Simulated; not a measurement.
WO3 (P4/ncc), computed twice by G0W0.

```
W O
1.0
     5.28850    0.00000    0.00000
     0.00000    5.28850    0.00000
     0.00000    0.00000    7.86260
W O
4 12
Direct
  0.50000 0.00000 0.28201
  0.00000 0.50000 0.21799
  0.00000 0.50000 0.71799
  0.50000 0.00000 0.78201
  0.22114 0.77886 0.25000
  0.72114 0.72114 0.25000
  0.77886 0.22114 0.25000
  0.27886 0.27886 0.25000
  0.27886 0.72114 0.75000
  0.77886 0.77886 0.75000
  0.72114 0.27886 0.75000
  0.22114 0.22114 0.75000
  0.50000 0.00000 0.00529
  0.00000 0.50000 0.49471
  0.00000 0.50000 0.99471
  0.50000 0.00000 0.50529
```

Geometry: measured cell, ions relaxed with PBEsol. The runs that relaxed it are not among those shown. Spin-orbit coupling is left out unless a run names it. PAW set soft_2, made with PBE.

The first (start PBEsol, 4×4×2 mesh, 166 empty bands, screening to 48 eV; 1 × NVIDIA H100 80GB HBM3 (shared by 6 runs) with 3 threads of AMD EPYC 7R13 (Zen 3), shared host) gave, on its mesh: starting gap 0.83 eV, G0W0 gap 1.92 eV, RPA ε∞ (mean) 7.84, 21 s.

The second changes empty bands from 166 to 469 and screening cutoff (eV) from 48 to 96. What does it give?

It gave: starting gap 0.83 eV, G0W0 gap 1.72 eV, RPA ε∞ (mean) 7.80, 39 s. The G0W0 gap moves by −0.20 eV, +0.00 eV from the start and −0.20 eV from the correction. Σc changes by −0.18 eV at the valence top and −0.38 eV at the conduction bottom, and Σx − Vxc between them by +0.00 eV.

Limits: not at the basis limit; no spin-orbit coupling; coarse k mesh.

[Paths, hosts, dates, memory and timing lines, banners, echoed tables and standing remarks are left out of the program output.]

[Logs are printed without paths, hosts, clocks, repeated set-up lines and the standing remarks that a program may print on its own settings, such as how far it seeks lower states.]

[Runs of the session that timed out or met a known fault of the program may be left out.]

[Cells called generated may have been cut or substituted from an entry of the Crystallography Open Database or the Materials Project.]

[Hosts, paths, dates, database ids (printed as entryN), source tags and the programs' standing remarks are cut or masked in the printed files.]
